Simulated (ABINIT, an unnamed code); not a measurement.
# Excitons of KCdF3 (Pm-3m): kernels and approximations, part 2 of 3

Aim: the absorption spectrum of KCdF3 (Pm-3m) with electron-hole interaction, and what each part of the kernel does.

ABINIT 10.8.3 and the unnamed code; LDA and many-body steps on it, plane waves. Known limits of the many-body steps: not at the basis limit; d shell near the gap, gap tends to lie low; no spin-orbit coupling; coarse k mesh; bindings not settled in the k mesh.

So far. Step 5 (Excitons): The lowest state lies at 6.348 eV, 1.954 eV under the direct gap. Step 6 (Triplet (no exchange term)): The lowest triplet lies at 6.317 eV; without spin-orbit coupling triplets are dark, so no spectrum is read.

## (7) Beyond Tamm-Dancoff

Level of this step: Bethe-Salpeter equation on LDA with a scissors shift, plane waves, norm-conserving pseudopotentials (ABINIT).

Input file run.abi:

```
acell 3*1.0 Angstrom
rprim 
  4.382089020000 0.000000000000 0.000000000000
  0.000000000000 4.382089020000 0.000000000000
  0.000000000000 0.000000000000 4.382089020000
ntypat 3
znucl 19 48 9
natom 5
typat 1 2 3 3 3
xred 
  0.000000000000 0.000000000000 0.000000000000
  0.500000000000 0.500000000000 0.500000000000
  0.000000000000 0.500000000000 0.500000000000
  0.500000000000 0.000000000000 0.500000000000
  0.500000000000 0.500000000000 0.000000000000
pp_dirpath "pseudos"
pseudos "K.upf, Cd.upf, F.upf"
ecut 47
ngkpt 2 2 2
nshiftk 1
shiftk 0 0 0
kptopt 1
chksymbreak 0
istwfk *1
occopt 1
irdwfk 1
optdriver 99
bs_calctype 1
mbpt_sciss 3.684 eV
bs_loband 18
nband 27
bs_exchange_term 1
bs_coulomb_term 11
bs_coupling 1
bs_algorithm 1
bs_freq_mesh 0 12 0.1 eV
zcut 0.15 eV
ecuteps 3.6
ecutwfn 23.5
inclvkb 2
irdscr 1
indata_prefix "in"
outdata_prefix "out"
tmpdata_prefix "tmp"
```

Command:

```
OMP_NUM_THREADS=1 mpirun -n 4 abinit run.abi > log
```

Numbers of over 12 decimals in the logs are rounded to 6 here.

Output:

```text
.Version 10.8.3 of ABINIT. v10.8.2 released Aug 2026.

 Symmetries : space group Pm -3 m (#221); Bravais cP (primitive cubic)
[... echo of the input left out ...]
== DATASET  1 ==================================================================
-   mpi_nproc: 4, omp_nthreads: 1 (-1 if OMP is not activated)

--- !DatasetInfo
iteration_state: {dtset: 1, }
dimensions: {natom: 5, nkpt: 4, mband: 27, nsppol: 1, nspinor: 1, nspden: 1, mpw: 3136, }
cutoff_energies: {ecut:  23.5, pawecutdg:  -1.0, }
electrons: {nelect:   5.00000000E+01, charge:   0.00000000E+00, occopt:   1.00000000E+00, tsmear:   1.00000000E-02, }

 Exciton: Calculation of dielectric properties by solving the Bethe-Salpeter equation
 in frequency domain and reciprocal space on a transitions basis set.
 Based on a program developed by L. Reining, V. Olevano, F. Sottile,
 S. Albrecht, and G. Onida. Incorporated in ABINIT by M. Giantomassi.

.Using double precision arithmetic ; gwpc =  8

[... cell and pseudopotentials left out ...]
--------------------------------------------------------------------------------

 ==== K-mesh for the wavefunctions ====
 Number of points in the irreducible wedge :     4
[... list of points left out ...]
 Together with 48 symmetry operations and time-reversal symmetry
 yields     8 points in the full Brillouin Zone.

 ==== Q-mesh for the screening function ====
 Number of points in the irreducible wedge :     4
[... list of points left out ...]
 Together with 48 symmetry operations and time-reversal symmetry
 yields     8 points in the full Brillouin Zone.

 vcoul_init : cutoff-mode = AUXILIARY_FUNCTION
 q-points for optical limit:   1
     1)      0.000010    0.000020    0.000030
 setmesh: FFT mesh size selected  =    25x   25x   25
          total number of points  =        15625
[...]
q = (  0.000000  0.000000  1.317954) [r.l.u.]
 q = (  1.317954  0.000000  0.000000) [r.l.u.]
 q = (  0.000000  1.317954  0.000000) [r.l.u.]
 q = (  0.000000  0.000000  1.317954) [r.l.u.]
 Number of electrons calculated from density =   49.9716; Expected =   50.0000
 average of density, n =  0.088000
 r_s =    1.3947
 omega_plasma =   28.6152 [eV]

. Writing resonant excitonic Hamiltonian on file out_BSR; file size=   0.00 [Gb].
. Writing coupling excitonic Hamiltonian on file out_BSC; file size=   0.00 [Gb].
. Direct diagonalization of the full excitonic Hamiltonian, Matrix size= 256
. Using LAPACK sequential version to solve FHv = ev with H positive definite.
 First excitonic eigenvalue:    6.37 [eV].
 Last  excitonic eigenvalue:   13.50 [eV].

 GW  direct gap       8.30  0.00 [eV]
 EXC direct gap       6.37  0.00 [eV]
 EXC binding energy   1.94  0.00 [eV]

 Excitonic eigenvalues up to the GW energy gap [eV]
129 (  6.37  0.00)
130 (  6.37  0.00)
131 (  6.37  0.00)
[...]
135 (  8.11  0.00)
136 (  8.16  0.00)

 Macroscopic dielectric function:
 omega [eV] <KS_RPA_nlf>  <GW_RPA_nlf>  <BSE>
   0.0000   1.4626   0.0000   1.2927   0.0000   1.3848  -0.0000
   0.1000   1.4627   0.0004   1.2927   0.0001   1.3848   0.0002
   0.2000   1.4631   0.0008   1.2928   0.0002   1.3850   0.0004
[...]
0.8000   1.4712   0.0033   1.2945   0.0007   1.3892   0.0017
   0.9000   1.4736   0.0038   1.2950   0.0008   1.3904   0.0019

 Writing KS-RPA macroscopic dielectric function without local fields to file: out_RPA_NLF_MDF
 Writing GW-RPA macroscopic dielectric function without local fields to file: out_GW_NLF_MDF
 Writing EXC Macroscopic dielectric function to file: out_EXC_MDF

== END DATASET(S) ==============================================================
================================================================================

 -outvars: echo values of variables after computation  --------
           etotal      0.0000000000E+00
            nband          27
             nkpt           4
          spgroup         221
 [... the other variables as echoed above ...]

 Calculation completed.
```

Hardware: 4 MPI ranks of Arm Neoverse V2, shared host.

This step gave:

```
direct gap of the transition levels              : 8.302 eV
transitions in the window                        : 128
lowest state                                     : 6.37 eV
binding of the lowest state below the direct gap : 1.932 eV
Coulomb term of one mesh cell                    : 2.045 eV
```

The binding is 0.94 times the screened Coulomb term of one mesh cell (2.04 eV), so it is not shown settled.

The lowest state lies at 6.370 eV, 1.932 eV under the direct gap.

## (8) Dielectric constant by perturbation theory

This step: unnamed code; DFT, LDA, linear response to an electric field, plane waves, PAW.

The response to a uniform field gives ε∞, a yardstick for the screening that GW builds on its mesh.

Input file input.yaml:

```yaml
crystal:
  lattice:
    - [4.38208902, 0.0, 0.0]
    - [0.0, 4.38208902, 0.0]
    - [0.0, 0.0, 4.38208902]
  atoms:
    - { symbol: K, position: [0.0, 0.0, 0.0] }
    - { symbol: Cd, position: [0.5, 0.5, 0.5] }
    - { symbol: F, position: [0.0, 0.5, 0.5] }
    - { symbol: F, position: [0.5, 0.0, 0.5] }
    - { symbol: F, position: [0.5, 0.5, 0.0] }
kpoints:
  mp_grid: { grid: [6, 6, 6] }
hamiltonian:
  xc: lda
scf:
  occupations: { method: fixed }
dielectric: {}
```

Command:

```
dft run input.yaml --threads 4 --pin off --max-ram 7372MiB --backend cpu --events-out ev --progress --plain --runs-dir out
```

Output:

```text
Engine: dft, aarch64-unknown-linux-gnu
Pseudopotentials: kind: paw
Pseudopotential: K, paw, valence charge 9, recommended cutoff 420 eV (normal), K.paw
Pseudopotential: Cd, paw, valence charge 20, recommended cutoff 420 eV (normal), Cd.paw
Pseudopotential: F, paw, valence charge 7, recommended cutoff 420 eV (normal), F.paw
Functional definition: SPW92
  exchange = slater_x
  correlation = pw_c
[...]
2.32447   -0.00000    0.00000
         0.00000    2.32447    0.00000
[...]
site 2:
[...]
site 3:
[...]
0.00000    0.00000   -0.86628
    site 4:
        -0.86628   -0.00000    0.00000
        -0.00000   -0.86628    0.00000
        -0.00000    0.00000   -1.78749
  Z* charge neutrality: 4.141e-6 e pre-enforcement
  k-mesh period / interband length: 26.3 Å / 1.11 Å = 23.72 at k = (0.0000, 0.0000, 0.0000), direct gap 4.613 eV — 14 or more, which is no proof of convergence
[key lines of the parts left out:]
SCF converged after 9 iterations
Free energy (F): -11998.982837 eV
Fermi energy:    3.657750 eV
```

Wall time 7.1 s (4 threads); peak memory 0.76 GiB.

The field response gives a mean ε∞ of 2.40, which the model screening below takes as its input.

## (9) Model screening

This step: ABINIT 10.8.3; Bethe-Salpeter equation on LDA with a scissors shift, plane waves, norm-conserving pseudopotentials.

Changes to run.abi since step 7:

```diff
@@ -29,9 +29,9 @@
 mbpt_sciss 3.684 eV
-bs_loband 18
-nband 27
+bs_loband 15
+nband 28
 bs_exchange_term 1
-bs_coulomb_term 11
-bs_coupling 1
-bs_algorithm 1
-bs_freq_mesh 0 12 0.1 eV
+bs_coulomb_term 21
+bs_coupling 0
+bs_algorithm 2
+bs_freq_mesh 0 14 0.1 eV
 zcut 0.15 eV
@@ -40,3 +40,6 @@
 inclvkb 2
-irdscr 1
+mdf_epsinf 2.4
+irdden 1
+bs_haydock_niter 300
+bs_haydock_tol -0.02 0
 indata_prefix "in"
```

Command:

```
OMP_NUM_THREADS=1 mpirun -n 4 abinit run.abi > log
```

Output:

```text
.Version 10.8.3 of ABINIT. v10.8.2 released Aug 2026.

 Symmetries : space group Pm -3 m (#221); Bravais cP (primitive cubic)
[... echo of the input left out ...]
== DATASET  1 ==================================================================
-   mpi_nproc: 4, omp_nthreads: 1 (-1 if OMP is not activated)

--- !DatasetInfo
iteration_state: {dtset: 1, }
dimensions: {natom: 5, nkpt: 4, mband: 28, nsppol: 1, nspinor: 1, nspden: 1, mpw: 3136, }
cutoff_energies: {ecut:  23.5, pawecutdg:  -1.0, }
[...]
0.1000   1.6270   0.0005   1.4096   0.0001   1.5414   0.0003
   0.2000   1.6275   0.0009   1.4097   0.0002   1.5417   0.0005
[...]
0.8000   1.6369   0.0038   1.4119   0.0009   1.5470   0.0021
   0.9000   1.6396   0.0044   1.4125   0.0010   1.5485   0.0024

== END DATASET(S) ==============================================================
================================================================================

 -outvars: echo values of variables after computation  --------
           etotal      0.0000000000E+00
            nband          28
             nkpt           4
          spgroup         221
 [... the other variables as echoed above ...]

 Calculation completed.
```

This step gave:

```
direct gap of the transition levels : 8.302 eV
transitions in the window           : 264
Coulomb term of one mesh cell       : 1.947 eV
```

The ε₂ has structure finer than the step of the table below, so its rows give means over 0.25 eV, whole bins alone (the curve runs from 0 to 13.9 eV). Peaks (eV: height): BSE 6.400: 4.32, 8.200: 1.52, 9.000: 3.69, 10.700: 1.31, 11.800: 0.992; no electron-hole interaction 8.300: 2.97, 10.000: 0.677, 11.200: 2.03, 12.100: 2.76, 12.600: 2.40, 13.600: 1.98; Kohn-Sham, no shift 4.600: 2.92, 6.400: 0.670, 7.500: 2.05, 8.400: 2.82, 8.900: 2.44, 9.900: 2.02.

Mean over the three Cartesian directions of q; broadening 0.15 eV; transition window only. Limits: finite bands, cutoff and mesh; d shell near the gap, gap tends to lie low; no spin-orbit coupling; coarse k mesh; exciton not shown settled in the k mesh. The ε₂ by photon energy; means over each step:

```tsv
photon energy (eV)	BSE	no electron-hole interaction	Kohn-Sham, no shift
0.25	6.7e-4	2.5e-4	0.00116
0.50	0.00133	5.3e-4	0.00233
0.75	0.00200	8.5e-4	0.00357
1.00	0.0027	0.0011	0.00493
1.25	0.00347	0.00140	0.00642
1.50	0.0043	0.00171	0.00813
1.75	0.00519	0.00203	0.0101
2.00	0.00616	0.00237	0.0125
2.25	0.00727	0.00270	0.0155
2.50	0.00850	0.00310	0.0194
2.75	0.00992	0.00352	0.0246
3.00	0.0116	0.00400	0.0321
3.25	0.0136	0.00450	0.0435
3.50	0.0161	0.00501	0.0627
3.75	0.0191	0.00564	0.0994
4.00	0.0230	0.00631	0.188
4.25	0.0281	0.00710	0.498
4.50	0.0351	0.00801	1.85
4.75	0.0450	0.00906	1.76
5.00	0.0602	0.0103	0.481
5.25	0.0851	0.0119	0.204
5.50	0.132	0.0137	0.137
5.75	0.235	0.0160	0.132
6.00	0.556	0.0191	0.199
6.25	2.09	0.0230	0.500
6.50	3.44	0.0286	0.476
6.75	1.08	0.0368	0.334
7.00	0.388	0.0496	0.702
7.25	0.234	0.0719	1.74
7.50	0.213	0.117	1.82
7.75	0.309	0.234	0.890
8.00	0.850	0.717	0.762
8.25	1.18	2.22	1.91
8.50	0.676	1.28	2.13
8.75	1.37	0.361	1.97
9.00	2.98	0.179	1.75
9.25	1.64	0.132	0.683
9.50	0.663	0.140	0.613
9.75	0.427	0.248	1.42
10.00	0.729	0.572	1.59
10.25	1.01	0.401	0.836
10.50	0.959	0.371	0.562
10.75	1.24	0.956	0.216
11.00	0.812	1.88	0.112
11.25	0.514	1.62	0.0793
11.50	0.513	0.746	0.0713
11.75	0.858	0.922	0.0554
12.00	0.577	2.25	0.0457
12.25	0.354	1.90	0.0484
12.50	0.359	2.13	0.0751
12.75	0.144	1.39	0.188
13.00	0.0804	0.599	0.273
13.25	0.0903	0.719	0.153
13.50	0.106	1.66	0.228
13.75	0.0584	1.36	0.263
```

## (10) Empty states on the mesh, 4×4×4 mesh, 42 bands

This step: DFT, LDA, plane waves, norm-conserving pseudopotentials.

Changes to run.abi since step 9:

```diff
@@ -18,28 +18,15 @@
 ecut 47
-ngkpt 2 2 2
+ngkpt 4 4 4
 nshiftk 1
-shiftk 0 0 0
-kptopt 1
+shiftk 0.11 0.21 0.31
+kptopt 3
 chksymbreak 0
+iscf -2
+irdden 1
 istwfk *1
-occopt 1
-irdwfk 1
-optdriver 99
-bs_calctype 1
-mbpt_sciss 3.684 eV
-bs_loband 15
-nband 28
-bs_exchange_term 1
-bs_coulomb_term 21
-bs_coupling 0
-bs_algorithm 2
-bs_freq_mesh 0 14 0.1 eV
-zcut 0.15 eV
-ecuteps 3.6
-ecutwfn 23.5
-inclvkb 2
-mdf_epsinf 2.4
-irdden 1
-bs_haydock_niter 300
-bs_haydock_tol -0.02 0
+nband 42
+nbdbuf 4
+tolwfr 1e-09
+nstep 60
+prtvol 0
 indata_prefix "in"
```

Output:

```text
.Version 10.8.3 of ABINIT. v10.8.2 released Aug 2026.

 Symmetries : space group Pm -3 m (#221); Bravais cP (primitive cubic)
[... echo of the input left out ...]
== DATASET  1 ==================================================================
-   mpi_nproc: 4, omp_nthreads: 1 (-1 if OMP is not activated)

--- !DatasetInfo
iteration_state: {dtset: 1, }
dimensions: {natom: 5, nkpt: 64, mband: 42, nsppol: 1, nspinor: 1, nspden: 1, mpw: 8759, }
cutoff_energies: {ecut:  47.0, pawecutdg:  -1.0, }
[...]
-0.00931    0.16522    0.35240    0.35280    0.36305    0.42842    0.42894    0.43029
   0.48954    0.49372    0.49876    0.68054    0.68636    0.68899    0.69916    0.71199
   0.75605    0.76430
 prteigrs : prtvol=0 or 1, do not print more k-points.

== END DATASET(S) ==============================================================
================================================================================

 -outvars: echo values of variables after computation  --------
            nband          42
             nkpt          64
          spgroup         221
 [... the other variables as echoed above ...]

 Calculation completed.
```

Hardware: 4 MPI ranks.

Numbers from this step:

| Quantity | Value |
| --- | --- |
| gap | 3.036 eV |
| k of the valence top | -0.4725, -0.4475, -0.4225 |
| k of the conduction bottom | 0.0275, 0.0525, 0.0775 |
| least direct gap | 4.749 eV |
| k points computed | 64 |
| lowest point of the top converged band, above the valence top | 13.27 eV |

On this mesh the gap is 3.036 eV.

## (11) Denser, shifted k mesh (4×4×4)

This step: Bethe-Salpeter equation on LDA with a scissors shift, plane waves, norm-conserving pseudopotentials.

Changes to run.abi since step 10:

```diff
@@ -23,10 +23,23 @@
 chksymbreak 0
-iscf -2
+istwfk *1
+occopt 1
+irdwfk 1
+optdriver 99
+bs_calctype 1
+mbpt_sciss 3.684 eV
+bs_loband 13
+nband 28
+bs_exchange_term 1
+bs_coulomb_term 21
+bs_coupling 0
+bs_algorithm 2
+bs_freq_mesh 0 14 0.1 eV
+zcut 0.15 eV
+ecuteps 3
+ecutwfn 23.5
+inclvkb 2
+mdf_epsinf 2.4
 irdden 1
-istwfk *1
-nband 42
-nbdbuf 4
-tolwfr 1e-09
-nstep 60
-prtvol 0
+bs_haydock_niter 300
+bs_haydock_tol -0.02 0
 indata_prefix "in"
```

Output:

```text
.Version 10.8.3 of ABINIT. v10.8.2 released Aug 2026.

 Symmetries : space group Pm -3 m (#221); Bravais cP (primitive cubic)
[... echo of the input left out ...]
== DATASET  1 ==================================================================
-   mpi_nproc: 4, omp_nthreads: 1 (-1 if OMP is not activated)

--- !DatasetInfo
iteration_state: {dtset: 1, }
dimensions: {natom: 5, nkpt: 64, mband: 28, nsppol: 1, nspinor: 1, nspden: 1, mpw: 3102, }
cutoff_energies: {ecut:  23.5, pawecutdg:  -1.0, }
[...]
0.1000   1.6287   0.0004   1.4169   0.0001   1.5445   0.0002
   0.2000   1.6291   0.0008   1.4170   0.0002   1.5448   0.0005
[...]
0.8000   1.6371   0.0033   1.4191   0.0008   1.5497   0.0020
   0.9000   1.6395   0.0037   1.4197   0.0010   1.5511   0.0022

== END DATASET(S) ==============================================================
================================================================================

 -outvars: echo values of variables after computation  --------
           etotal      0.0000000000E+00
            nband          28
             nkpt          64
          spgroup         221
 [... the other variables as echoed above ...]

 Calculation completed.
```

This step gave:

| Item | Value |
| --- | --- |
| direct gap of the transition levels | 8.434 eV |
| transitions in the window | 2496 |
| Coulomb term of one mesh cell | 0.9736 eV |

The ε₂ has structure finer than the step of the table below, so its rows give means over 0.5 eV, whole bins alone (the curve runs from 0 to 13.9 eV). Peaks (eV: height): BSE 7.20: 5.05, 8.20: 2.08; no electron-hole interaction 9.60: 1.70, 10.30: 1.66, 11.10: 1.25, 13.60: 1.08; Kohn-Sham, no shift 5.90: 1.69, 6.60: 1.66, 7.40: 1.25, 9.90: 1.08, 13.20: 0.355.

Mean over the three Cartesian directions of q; broadening 0.15 eV; transition window only. Limits: finite bands, cutoff and mesh; d shell near the gap, gap tends to lie low; no spin-orbit coupling; exciton not shown settled in the k mesh. The ε₂ by photon energy; means over each step:

```tsv
photon energy (eV)	BSE	no electron-hole interaction	Kohn-Sham, no shift
0.5	0.00122	5.0e-4	0.00201
1.0	0.00251	0.00108	0.00418
1.5	0.00391	0.00164	0.00669
2.0	0.00558	0.00226	0.00988
2.5	0.00758	0.00296	0.0142
3.0	0.0101	0.00375	0.0208
3.5	0.0135	0.00470	0.0324
4.0	0.0184	0.00583	0.0593
4.5	0.0258	0.00722	0.214
5.0	0.0382	0.00904	0.569
5.5	0.0620	0.0115	1.08
6.0	0.120	0.0150	1.55
6.5	0.359	0.0203	1.54
7.0	2.83	0.0292	1.12
7.5	1.96	0.0477	1.16
8.0	1.85	0.117	1.02
8.5	1.21	0.440	0.857
9.0	0.718	0.879	0.893
9.5	0.549	1.47	1.01
10.0	0.484	1.50	1.04
10.5	0.412	1.34	0.762
11.0	0.672	1.12	0.316
11.5	0.559	1.07	0.180
12.0	0.659	0.920	0.144
12.5	0.505	0.829	0.194
13.0	0.323	1.01	0.312
13.5	0.220	1.03	0.289
```

## (12) Empty states on the mesh, 4×4×4 mesh, 42 bands

This step: DFT, LDA, plane waves, norm-conserving pseudopotentials.

Changes to run.abi since step 11:

```diff
@@ -23,23 +23,10 @@
 chksymbreak 0
+iscf -2
+irdden 1
 istwfk *1
-occopt 1
-irdwfk 1
-optdriver 99
-bs_calctype 1
-mbpt_sciss 3.684 eV
-bs_loband 13
-nband 28
-bs_exchange_term 1
-bs_coulomb_term 21
-bs_coupling 0
-bs_algorithm 2
-bs_freq_mesh 0 14 0.1 eV
-zcut 0.15 eV
-ecuteps 3
-ecutwfn 23.5
-inclvkb 2
-mdf_epsinf 2.4
-irdden 1
-bs_haydock_niter 300
-bs_haydock_tol -0.02 0
+nband 42
+nbdbuf 4
+tolwfr 1e-09
+nstep 60
+prtvol 0
 indata_prefix "in"
```

Output:

```text
.Version 10.8.3 of ABINIT. v10.8.2 released Aug 2026.

 Symmetries : space group Pm -3 m (#221); Bravais cP (primitive cubic)
[... echo of the input left out ...]
== DATASET  1 ==================================================================
-   mpi_nproc: 4, omp_nthreads: 1 (-1 if OMP is not activated)

--- !DatasetInfo
iteration_state: {dtset: 1, }
dimensions: {natom: 5, nkpt: 64, mband: 42, nsppol: 1, nspinor: 1, nspden: 1, mpw: 8759, }
cutoff_energies: {ecut:  47.0, pawecutdg:  -1.0, }
[...]
-0.00931    0.16522    0.35240    0.35280    0.36305    0.42842    0.42894    0.43029
   0.48954    0.49372    0.49876    0.68054    0.68636    0.68899    0.69916    0.71199
   0.75605    0.76430
 prteigrs : prtvol=0 or 1, do not print more k-points.

== END DATASET(S) ==============================================================
================================================================================

 -outvars: echo values of variables after computation  --------
            nband          42
             nkpt          64
          spgroup         221
 [... the other variables as echoed above ...]

 Calculation completed.
```

This step gave:

- gap: 3.036 eV
- k of the valence top: -0.4725, -0.4475, -0.4225
- k of the conduction bottom: 0.0275, 0.0525, 0.0775
- least direct gap: 4.749 eV
- k points computed: 64
- lowest point of the top converged band, above the valence top: 13.27 eV

On this mesh the gap is 3.036 eV.

(Continued in part 3 of 3.)

[Paths, hosts, dates, memory and timing lines, banners, echoed tables and standing remarks are left out of the program output.]

[Logs are printed without paths, hosts, clocks, repeated set-up lines and the standing remarks that a program may print on its own settings, such as how far it seeks lower states.]

[Runs of the session that timed out or met a known fault of the program may be left out.]

[Hosts, paths, dates, database ids (printed as entryN), source tags and the programs' standing remarks are cut or masked in the printed files.]

[G0W0 gaps are taken among the corrected bands and points alone; a level outside them can change the order at an edge.]

[Where the unnamed code stands beside ABINIT at settings called matched, ABINIT's density can come from a denser mesh and the files from another edition; pairs whose starting gaps differed by over 0.03 eV were left out, so agreement reads better than it is.]
